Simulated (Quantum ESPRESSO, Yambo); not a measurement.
A series of runs on MoS2 (P6_3/mmc).

The database entry behind the starting cell differs from later determinations by our own check (about 0.3 % long), so it need not match the best structure at ambient conditions.

```cif
data_structure
_symmetry_space_group_name_H-M 'P 1'
_symmetry_Int_Tables_number 1
_cell_length_a 3.1690
_cell_length_b 3.1690
_cell_length_c 12.3240
_cell_angle_alpha 90.000
_cell_angle_beta 90.000
_cell_angle_gamma 120.000
_cell_volume 107.18
loop_
_atom_site_label
_atom_site_type_symbol
_atom_site_fract_x
_atom_site_fract_y
_atom_site_fract_z
_atom_site_occupancy
Mo1 Mo 0.33333 0.66667 0.25000 1
Mo2 Mo 0.66667 0.33333 0.75000 1
S3 S 0.33333 0.66667 0.62300 1
S4 S 0.66667 0.33333 0.12300 1
S5 S 0.33333 0.66667 0.87700 1
S6 S 0.66667 0.33333 0.37700 1
```

The cell and positions come from the Crystallography Open Database and are kept as given unless a step says otherwise.

G0W0 on PBE (6×6×2 mesh, Godby-Needs plasmon pole) with the screening cutoff raised and the other setting held. Program: Yambo 5.3.0.

| run | 1000 × cutoff^(−3/2) (eV^(−3/2)) | G0W0 gap (eV) |
| --- | --- | --- |
| 139 bands, screening to 204.1 eV | 0.343 | 1.267 |
| 139 bands, screening to 163.3 eV | 0.4792 | 1.260 |
| 139 bands, screening to 54.4 eV | 2.492 | 1.127 |

Q: Fit the values against 1000 × cutoff^(−3/2) by a straight line and predict the withheld run, 139 bands, screening to 81.6 eV (1000 × cutoff^(−3/2) = 1.357). How good is the prediction?

Least squares: the means are x = 1.105 and y = 1.218 eV; Σ(x − x̄)(y − ȳ) = -0.1905 and Σ(x − x̄)² = 2.897, so the slope is -0.06575.

G0W0: 1.291 −0.0657 x eV, with an r.m.s. residual of 0.001 eV. It predicts 1.202 eV; the run gave 1.209 eV, a miss of +0.007 eV, 5 % of the range of the series. The prediction is good.

An intercept here is a limit in this one setting alone. Bands and cutoff are coupled, so one setting never gives the basis limit.

Limits: not at the basis limit; no spin-orbit coupling; coarse k mesh.

Wall times in the study that this comes from, which may hold more runs than are used here (PBE, MoS2, 6 atoms, k-mesh 6×6×2, cutoff 72 Ry), on shared hosts:

| program | run | bands | hardware | wall time |
| --- | --- | --- | --- | --- |
| Quantum ESPRESSO's pw.x | SCF | – | 8 MPI ranks of Arm Neoverse V2 | 12 s |
| Quantum ESPRESSO's pw.x | states at fixed density | 473 | 8 MPI ranks of Arm Neoverse V2 | 2.3 min |

Each time is that of one step. Some steps read the files of earlier runs, which need not all be listed here.

[Paths, hosts, dates, memory and timing lines, banners, echoed tables and standing remarks are left out of the program output.]

[Logs are printed without paths, hosts, clocks, repeated set-up lines and the standing remarks that a program may print on its own settings, such as how far it seeks lower states.]

[Runs of the session that timed out or met a known fault of the program may be left out.]

[Hosts, paths, dates, database ids (printed as entryN), source tags and the programs' standing remarks are cut or masked in the printed files.]

[This study's Quantum ESPRESSO runs used version 7.5.]
